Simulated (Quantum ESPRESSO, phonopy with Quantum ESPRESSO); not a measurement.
# KBr (Pm-3m): linear response and finite displacements, part 3 of 4

Do displaced supercells give the phonons of KBr (Pm-3m) that linear response gives?

Quantum ESPRESSO 7.5; DFT LDA, scalar-relativistic, plane waves, JTH PAW pseudopotentials.

So far, highest frequency (cm⁻¹): step 7 (interpolated phonon bands) 163. The relaxed cell has a = 3.833 Å (conventional setting).

**8. Sums over the zone**

Sums over the zone need many more wavevectors than were solved, so the interpolation is sampled on a dense mesh.

Input file matdyn.in:

```
&input
   asr = 'crystal'
   flfrc = 'x.fc'
   dos = .true.
   fldos = 'x.dos'
   nk1 = 12
   nk2 = 12
   nk3 = 12
   deltaE = 1.0
/
```

Started as:

```sh
$ matdyn.x -in matdyn.in > matdyn.out
```

Numbers of over 12 decimals in the logs are rounded to 6 here.

Output:

```text
[banner, memory and clock lines left out]
Program MATDYN v.7.5

 mass for atomic type   1 not given; uses mass from file x.fc
 mass for atomic type   2 not given; uses mass from file x.fc
 Norm of the difference between old and new effective charges:    4.254e-17

 Norm of the difference between old and new force-constants:   1.30176e-05
```

Wall time 1.1 s (1 thread of AMD EPYC 9R45, shared host).

Numbers from this step:

- share of modes beyond 3i cm⁻¹ on the dense interpolated mesh: 0
- zero-point energy per atom: 17.36 meV
- heat capacity at 300 K: 24.49 J/(mol atoms K)
- vibrational entropy at 300 K: 46.67 J/(mol atoms K)

The phonon density of states has structure finer than the step of the table below, so its rows give means over 5 cm⁻¹, whole bins alone (the curve runs from 0 to 163 cm⁻¹). Peaks (cm⁻¹: height): total 54.0: 0.0616, 90.0: 0.167, 95.0: 0.104, 119.0: 0.0757; Br 54.0: 0.0546, 90.0: 0.105, 95.0: 0.0635, 110.0: 0.0260; K 89.0: 0.0640, 108.0: 0.0371, 119.0: 0.0579, 123.0: 0.0506.

Tetrahedra. Table of phonon density of states by wavenumber; means over each step; values in 1/cm⁻¹/cell:

| wavenumber (cm⁻¹) | total | Br | K |
| --- | --- | --- | --- |
| 5 | 1.2e-4 | 8.5e-5 | 3.9e-5 |
| 10 | 4.9e-4 | 3.3e-4 | 1.6e-4 |
| 15 | 0.00141 | 9.6e-4 | 4.5e-4 |
| 20 | 0.00263 | 0.00180 | 8.3e-4 |
| 25 | 0.00473 | 0.00327 | 0.00146 |
| 30 | 0.00752 | 0.00526 | 0.00225 |
| 35 | 0.0109 | 0.00779 | 0.00315 |
| 40 | 0.0154 | 0.0112 | 0.00414 |
| 45 | 0.0220 | 0.0167 | 0.00536 |
| 50 | 0.0399 | 0.0332 | 0.00667 |
| 55 | 0.0572 | 0.0505 | 0.00672 |
| 60 | 0.0456 | 0.0398 | 0.00579 |
| 65 | 0.0410 | 0.0355 | 0.00549 |
| 70 | 0.0390 | 0.0333 | 0.00571 |
| 75 | 0.0441 | 0.0347 | 0.00943 |
| 80 | 0.0656 | 0.0370 | 0.0286 |
| 85 | 0.101 | 0.0494 | 0.0521 |
| 90 | 0.134 | 0.0783 | 0.0555 |
| 95 | 0.0885 | 0.0506 | 0.0379 |
| 100 | 0.0458 | 0.0138 | 0.0320 |
| 105 | 0.0459 | 0.0150 | 0.0309 |
| 110 | 0.0529 | 0.0211 | 0.0318 |
| 115 | 0.0500 | 0.0146 | 0.0354 |
| 120 | 0.0598 | 0.0135 | 0.0463 |
| 125 | 0.0573 | 0.00990 | 0.0474 |
| 130 | 0.0501 | 0.00688 | 0.0432 |
| 135 | 0.0290 | 0.00251 | 0.0265 |
| 140 | 0.0227 | 0.00207 | 0.0206 |
| 145 | 0.0205 | 0.00227 | 0.0182 |
| 150 | 0.0191 | 0.00253 | 0.0166 |
| 155 | 0.0176 | 0.00283 | 0.0148 |
| 160 | 0.00694 | 0.00179 | 0.00515 |

Harmonic thermodynamic functions per atom, summed over the density of states scaled to three modes an atom; melting is ignored. Thermodynamic functions:

| T (K) | F_vib (meV/atom) | S (J/mol-atom/K) | C_V (J/mol-atom/K) |
| --- | --- | --- | --- |
| 0 | 17.36 | 0 | 0 |
| 50 | 15.97 | 8.336 | 14.28 |
| 100 | 8.22 | 20.97 | 21.31 |
| 200 | -22.54 | 36.84 | 23.95 |
| 300 | -66.13 | 46.67 | 24.49 |
| 400 | -118.3 | 53.75 | 24.69 |
| 500 | -177 | 59.27 | 24.78 |
| 600 | -240.8 | 63.79 | 24.83 |
| 700 | -309 | 67.62 | 24.86 |
| 800 | -380.8 | 70.94 | 24.88 |
| 900 | -455.9 | 73.87 | 24.89 |
| 1000 | -533.9 | 76.5 | 24.9 |

At 300 K the heat capacity has reached 98 % of the Dulong-Petit value.

**9. Zone-centre analysis**

A rigid shift of the crystal must cost nothing, but grids and finite bases break this; the acoustic sum rule is imposed before the matrix is diagonalised again. With Born charges the intensities follow, and the static dielectric tensor.

Input file dynmat.in:

```
&input
   fildyn = 'x.dyn1'
   asr = 'simple'
   fileig = 'dynmat.eig'
   lperm = .true.
/
```

Started as:

```sh
$ dynmat.x -in dynmat.in > dynmat.out
```

Output:

```text
[banner, memory and clock lines left out]
Program DYNMAT v.7.5

     Reading Dynamical Matrix from file x.dyn1
     ...Force constants read
     ...epsilon and Z* read
     A direction for q was not specified:TO-LO splitting will be absent

     Polarizability (A^3 units)
     multiply by 0.582855 for Clausius-Mossotti correction
         9.619478    0.000000    0.000000
         0.000000    9.619478    0.000000
         0.000000    0.000000    9.619478

     IR activities are in (D/A)^2/amu units

# mode   [cm-1]    [THz]      IR
    1     -0.00   -0.0000    0.0000
    2     -0.00   -0.0000    0.0000
    3     -0.00   -0.0000    0.0000
    4    106.26    3.1856    1.2647
    5    106.26    3.1856    1.2647
    6    106.26    3.1856    1.2647

Electronic dielectric permittivity tensor (relative, adimensional)
         3.147081    0.000000    0.000000
         0.000000    3.147081    0.000000
         0.000000    0.000000    3.147081

 ... with zone-center polar mode contributions
         7.390165    0.000000    0.000000
         0.000000    7.390165    0.000000
         0.000000    0.000000    7.390165
```

Elapsed: 0.58 s, on 1 thread.

This step gave:

* mean static dielectric constant: 7.390

Unit eigenvectors of the mass-weighted matrix after the sum rule; no LO-TO term. Modes at Γ, with each element's share of the kinetic energy:

| mode | frequency (cm⁻¹) | symmetry | K % | Br % |
| --- | --- | --- | --- | --- |
| 1 | 0.0 | acoustic | 33 | 67 |
| 2 | 0.0 | acoustic | 33 | 67 |
| 3 | 0.0 | acoustic | 33 | 67 |
| 4 | 106.3 | T1u | 67 | 33 |
| 5 | 106.3 | T1u | 67 | 33 |
| 6 | 106.3 | T1u | 67 | 33 |

Displacements in mode 5 (106.3 cm⁻¹), the largest set to 1:
```
K1   0.00  0.00  1.00
Br2  0.00  0.00 -0.49
```

Degenerate modes summed, no LO-TO term. Infrared lines, with heights relative to the strongest:

| position (cm⁻¹) | lines merged | label | IR intensity, relative |
| --- | --- | --- | --- |
| 106 | 3 | T1u | 100 |

Static dielectric tensor (ions relaxed, fixed cell):

```
7.39 0.00 0.00
0.00 7.39 0.00
0.00 0.00 7.39
```

The rule moves no optical mode by more than 0.1 cm⁻¹.

**10. Sum rules set otherwise: a sum rule for molecules or wires on a crystal**

This rule also removes rotations, which suits wires and not a crystal; it is tried to see the harm.

Input file dynmat.in:

```
&input
   fildyn = 'x.dyn1'
   asr = 'one-dim'
   fileig = 'dynmat.eig'
   lperm = .true.
/
```

Started as:

```sh
$ dynmat.x -in dynmat.in > dynmat.out
```

Output:

```text
[banner, memory and clock lines left out]
Program DYNMAT v.7.5

     Reading Dynamical Matrix from file x.dyn1
     ...Force constants read
     ...epsilon and Z* read
asr rotation axis in 1D system=    3
     Acoustic Sum Rule: || Z*(ASR) - Z*(orig)|| =    1.696526E+00
     Acoustic Sum Rule: ||dyn(ASR) - dyn(orig)||=    4.488018E-02
     A direction for q was not specified:TO-LO splitting will be absent

     Polarizability (A^3 units)
     multiply by 0.582855 for Clausius-Mossotti correction
         9.619478    0.000000    0.000000
         0.000000    9.619478    0.000000
         0.000000    0.000000    9.619478

     IR activities are in (D/A)^2/amu units

# mode   [cm-1]    [THz]      IR
    1     -0.00   -0.0000    0.0000
    2     -0.00   -0.0000    0.0000
    3     -0.00   -0.0000    0.0000
    4      0.00    0.0000    0.0000
    5    106.27    3.1859    1.2647
    6    106.27    3.1859    1.2647

Electronic dielectric permittivity tensor (relative, adimensional)
         3.147081    0.000000    0.000000
         0.000000    3.147081    0.000000
         0.000000    0.000000    3.147081

 ... with zone-center polar mode contributions
         5.268153    2.121072   -0.000000
         2.121072    5.268153   -0.000000
        -0.000000   -0.000000    7.389225
```

Wall time 0.58 s (1 thread).

The run ended normally, but on settings that are not sound.

The fault: a sum rule for molecules or wires on a crystal; 1 optical mode is projected out to zero frequency, as if it were a rotation, and the static dielectric tensor is spoilt.

For a crystal the rule has to be 'simple' or 'crystal'.

Zone-centre frequencies as printed; negative means imaginary. Modes:

| mode | frequency (cm⁻¹) |
| --- | --- |
| 1 | 0 |
| 2 | 0 |
| 3 | 0 |
| 4 | 0 |
| 5 | 106.3 |
| 6 | 106.3 |

**11. The LO-TO splitting (1 0 0)**

A longitudinal polar mode sets up a macroscopic field that stiffens it; the term hangs on the direction from which q goes to zero.

Input file dynmat.in:

```
&input
   fildyn = 'x.dyn1'
   asr = 'simple'
   fileig = 'dynmat.eig'
   q(1) = 1.0
   q(2) = 0.0
   q(3) = 0.0
/
```

Started as:

```sh
$ dynmat.x -in dynmat.in > dynmat.out
```

Output:

```text
[banner, memory and clock lines left out]
Program DYNMAT v.7.5

     Reading Dynamical Matrix from file x.dyn1
     ...Force constants read
     ...epsilon and Z* read

     Polarizability (A^3 units)
     multiply by 0.582855 for Clausius-Mossotti correction
         9.619478    0.000000    0.000000
         0.000000    9.619478    0.000000
         0.000000    0.000000    9.619478

     IR activities are in (D/A)^2/amu units

# mode   [cm-1]    [THz]      IR
    1     -0.00   -0.0000    0.0000
    2     -0.00   -0.0000    0.0000
    3     -0.00   -0.0000    0.0000
    4    106.26    3.1856    1.2647
    5    106.26    3.1856    1.2647
    6    162.83    4.8816    1.2647
```

Elapsed: 0.57 s, on 1 thread.

Read from the output:

* highest mode moved by the LO-TO term: 162.8 cm⁻¹

Zone-centre frequencies as printed; negative means imaginary. Modes:

| mode | frequency (cm⁻¹) |
| --- | --- |
| 1 | 0 |
| 2 | 0 |
| 3 | 0 |
| 4 | 106.3 |
| 5 | 106.3 |
| 6 | 162.8 |

The field moves one mode, from 106 to 163 cm⁻¹; the others stay.

**12. The dispersion under another sum rule (asr all)**

The sum rule corrects the force constants themselves, so it can shift branches at any wavevector, low ones most.

Input file matdyn.in:

```
&input
   asr = 'all'
   flfrc = 'x.fc'
   flfrq = 'x.freq'
   flvec = 'x.modes'
   q_in_band_form = .true.
   q_in_cryst_coord = .true.
/
8
  0.0000000   0.0000000   0.0000000   8  ! GAMMA
  0.0000000   0.5000000   0.0000000   8  ! X
  0.5000000   0.5000000   0.0000000   8  ! M
  0.0000000   0.0000000   0.0000000   8  ! GAMMA
  0.5000000   0.5000000   0.5000000   8  ! R
  0.0000000   0.5000000   0.0000000   1  ! X
  0.5000000   0.5000000   0.5000000   8  ! R
  0.5000000   0.5000000   0.0000000   1  ! M
```

Started as:

```sh
$ matdyn.x -in matdyn.in > matdyn.out
```

Output:

```text
[banner, memory and clock lines left out]
Program MATDYN v.7.5

 mass for atomic type   1 not given; uses mass from file x.fc
 mass for atomic type   2 not given; uses mass from file x.fc

     WARNING: To use asr = 'all' for infrared-active solids, i.e., solids with nonzero
     Born effective charge, one must set read_lr = .true. in the matdyn.x input. Also,
     the flfrc file must have been constructed with write_lr = .true. in the q2r.x input.
     If the system is infrared inactive and you have nonzero Born effective charge due to
     numerical noise, you can ignore this warning.

 Norm of the difference between old and new effective charges:    4.254e-17

 Huang before:    1   1   1   2,   residual stress:   0.000000
 Huang before:    1   1   1   3,   residual stress:   0.000000
 Huang before:    1   1   2   2,   residual stress:   1e-16
 Huang before:    1   1   2   3,   residual stress:   0.000000
 Huang before:    1   1   3   3,   residual stress:   1e-16
 Huang before:    1   2   1   3,   residual stress:   0.000000
 Huang before:    1   2   2   2,   residual stress:   0.000000
 Huang before:    1   2   2   3,   residual stress:   0.000000
 Huang before:    1   2   3   3,   residual stress:   0.000000
 Huang before:    1   3   2   2,   residual stress:  -0.000000
 Huang before:    1   3   2   3,   residual stress:   0.000000
 Huang before:    1   3   3   3,   residual stress:  -0.000000
 Huang before:    2   2   2   3,   residual stress:  -0.000000
 Huang before:    2   2   3   3,   residual stress:   1e-16
 Huang before:    2   3   3   3,   residual stress:  -0.000000

 Norm of the difference between old and new force-constants:   1.30176e-05

   You are using asr="all", please consider citing C. Lin, S. Ponc\'e and N. Marzari, npj Comput Mater 8, 236 (2022).
```

Run time: 0.61 s. Hardware: 1 thread.

At the labelled points the branches move by no more than 0.1 cm⁻¹. The log warns that this rule wants the long-range part of the force constants stored apart (write_lr, read_lr) in a polar crystal, which was not done.

**13. A changed mass**

Force constants don't depend on the masses, so an isotope effect costs no new response.

Input file matdyn.in:

```
&input
   asr = 'crystal'
   flfrc = 'x.fc'
   flfrq = 'x.freq'
   flvec = 'x.modes'
   q_in_band_form = .true.
   q_in_cryst_coord = .true.
   amass(1) = 78.197
   amass(2) = 79.904
/
8
  0.0000000   0.0000000   0.0000000   8  ! GAMMA
  0.0000000   0.5000000   0.0000000   8  ! X
  0.5000000   0.5000000   0.0000000   8  ! M
  0.0000000   0.0000000   0.0000000   8  ! GAMMA
  0.5000000   0.5000000   0.5000000   8  ! R
  0.0000000   0.5000000   0.0000000   1  ! X
  0.5000000   0.5000000   0.5000000   8  ! R
  0.5000000   0.5000000   0.0000000   1  ! M
```

Started as:

```sh
$ matdyn.x -in matdyn.in > matdyn.out
```

Output:

```text
[banner, memory and clock lines left out]
Program MATDYN v.7.5

 Norm of the difference between old and new effective charges:    4.254e-17

 Norm of the difference between old and new force-constants:   1.30176e-05
```

It took 0.61 s on 1 thread.

Matdyn.x, sum rule crystal. The phonon branches at the labelled points (cm⁻¹):

| point | branch 1 | branch 2 | branch 3 | branch 4 | branch 5 | branch 6 |
| --- | --- | --- | --- | --- | --- | --- |
| Γ | 0 | 0 | 0 | 87 | 87 | 133 |
| halfway | 30 | 30 | 66 | 79 | 79 | 129 |
| X | 58 | 58 | 58 | 58 | 111 | 111 |
| halfway | 54 | 56 | 70 | 77 | 102 | 107 |
| M | 49 | 54 | 72 | 72 | 109 | 109 |
| halfway | 37 | 52 | 72 | 79 | 99 | 109 |
| Γ | 0 | 0 | 0 | 87 | 87 | 133 |
| halfway | 57 | 57 | 84 | 91 | 91 | 94 |
| R | 83 | 83 | 83 | 96 | 96 | 96 |
| halfway | 69 | 70 | 73 | 77 | 98 | 104 |
| X | 58 | 58 | 58 | 58 | 111 | 111 |
| jump to R | 83 | 83 | 83 | 96 | 96 | 96 |
| halfway | 70 | 76 | 76 | 77 | 104 | 104 |
| M | 49 | 54 | 72 | 72 | 109 | 109 |

The phonon branches as a text plot (rows in cm⁻¹):

```
    130 |****                   *****
    124 |    **                *
    119 |      *              *      *
    113 |       *                                        *
    108 |        ********** **        **             ****     ***
    102 |      *   **     **                     *******    **
     97 |                  ****         *************     **
     91 |     *            *   *      *****      *         *
     86 |**               *     ******  **    **  **        *
     80 |  ***              ****          *  *  **        ***
     75 |    *     *******                 **    ****       *****
     69 |     *    **   *** **        **  *         **       **
     64 |   *  *  *        *  *                      ***      *
     58 |       *****     *             **            ****     **
     53 |  *   *    ******  **       *                          *
     47 |             *****           **
     41 |     *            *  **
     36 | *  *              **
     30 |   *                 **     *
     25 |  *                    ** **
     19 |*                     *
     14 | *                     ** **
      8 |*                      **
      3 |                         *
         Γ      X      M          Γ            R        X|R     M
```

The top of the path falls from 163 to 133 cm⁻¹, a ratio of 0.82; a mode of that atom alone would give 0.71.

**14. Displaced cells**

Forces on all atoms of a supercell with one atom moved give a row of the force constants; symmetry keeps the number of cells small.

phonopy's generate_displacements, with the cell and distance of the script printed below, gave the displaced supercells; each was written as a pw.x input.

Input file disp-001.in:

```
&control
   calculation = 'scf'
   prefix = 'x'
   outdir = './tmp'
   pseudo_dir = './pseudo'
   tprnfor = .true.
/
&system
   ibrav = 0
   nat = 16
   ntyp = 2
   ecutwfc = 40.0
   ecutrho = 200.0
   occupations = 'fixed'
   nbnd = 66
/
&electrons
   conv_thr = 1.0d-10
   mixing_beta = 0.7
   electron_maxstep = 100
/
ATOMIC_SPECIES
 K      39.0983  K.upf
 Br     79.9040  Br.upf
CELL_PARAMETERS angstrom
     7.665391294    0.000000000    0.000000000
     0.000000000    7.665391294    0.000000000
     0.000000000    0.000000000    7.665391294
ATOMIC_POSITIONS crystal
 K      0.003913695   0.000000000   0.000000000
 K      0.500000000   0.000000000   0.000000000
 K      0.000000000   0.500000000   0.000000000
 K      0.500000000   0.500000000   0.000000000
 K      0.000000000   0.000000000   0.500000000
 K      0.500000000   0.000000000   0.500000000
 K      0.000000000   0.500000000   0.500000000
 K      0.500000000   0.500000000   0.500000000
 Br     0.250000000   0.250000000   0.250000000
 Br     0.750000000   0.250000000   0.250000000
 Br     0.250000000   0.750000000   0.250000000
 Br     0.750000000   0.750000000   0.250000000
 Br     0.250000000   0.250000000   0.750000000
 Br     0.750000000   0.250000000   0.750000000
 Br     0.250000000   0.750000000   0.750000000
 Br     0.750000000   0.750000000   0.750000000
K_POINTS automatic
 3 3 3 0 0 0
```

Started as:

```sh
$ OMP_NUM_THREADS=1 pw.x -in disp-001.in > disp-001.out
```

Output:

```text
[banners, grids, parts of the stress and lines that vanish by symmetry left out]
[banner, memory and clock lines left out]
Program PWSCF v.7.5

[...]
kinetic-energy cutoff     =      40.0000  Ry
     charge density cutoff     =     200.0000  Ry
     scf convergence threshold =      1.0E-10
[...]
Exchange-correlation= SLA PW NOGX NOGC
                           (   1   4   0   0   0   0   0)
[...]
8 Sym. Ops. (no inversion) found
[...]
number of k points=     6
[...]
c_bands:  1 eigenvalues not converged
     c_bands:  1 eigenvalues not converged
[...]
c_bands:  1 eigenvalues not converged
[...]
End of self-consistent calculation
[...]
highest occupied, lowest unoccupied level (ev):     3.4315    7.4414
!    total energy              =   -2462.53688241 Ry
[...]
convergence has been achieved in  14 iterations
[...]
atom    1 type  1   force =    -0.00197298    0.00000000    0.00000000
     atom    2 type  1   force =     0.00085341    0.00000000    0.00000000
     atom    3 type  1   force =    -0.00026360    0.00000000    0.00000000
     atom    4 type  1   force =     0.00018944    0.00000000    0.00000000
     atom    5 type  1   force =    -0.00026360    0.00000000    0.00000000
     atom    6 type  1   force =     0.00018944    0.00000000    0.00000000
     atom    7 type  1   force =    -0.00020390    0.00000000    0.00000000
     atom    8 type  1   force =     0.00019936    0.00000000    0.00000000
     atom    9 type  2   force =     0.00016597    0.00013532    0.00013532
     atom   10 type  2   force =     0.00015214   -0.00011990   -0.00011990
     atom   11 type  2   force =     0.00016597   -0.00013532    0.00013532
     atom   12 type  2   force =     0.00015214    0.00011990   -0.00011990
     atom   13 type  2   force =     0.00016597    0.00013532   -0.00013532
     atom   14 type  2   force =     0.00015214   -0.00011990    0.00011990
     atom   15 type  2   force =     0.00016597   -0.00013532   -0.00013532
     atom   16 type  2   force =     0.00015214    0.00011990    0.00011990
     Total force =     0.002319     Total SCF correction =     0.000001

     XML data file, charge density, pseudopotentials, collected wavefunctions
```

Wall time 70 s (1 thread).

(Part 3 of 4 ends here.)

[Host names and launcher messages were left out of these logs when they were recorded.]

[Logs are printed without paths, hosts, clocks, repeated set-up lines and the standing remarks that a program may print on its own settings, such as how far it seeks lower states.]

[Hosts, paths, dates, database ids (printed as entryN), source tags and the programs' standing remarks are cut or masked in the printed files.]
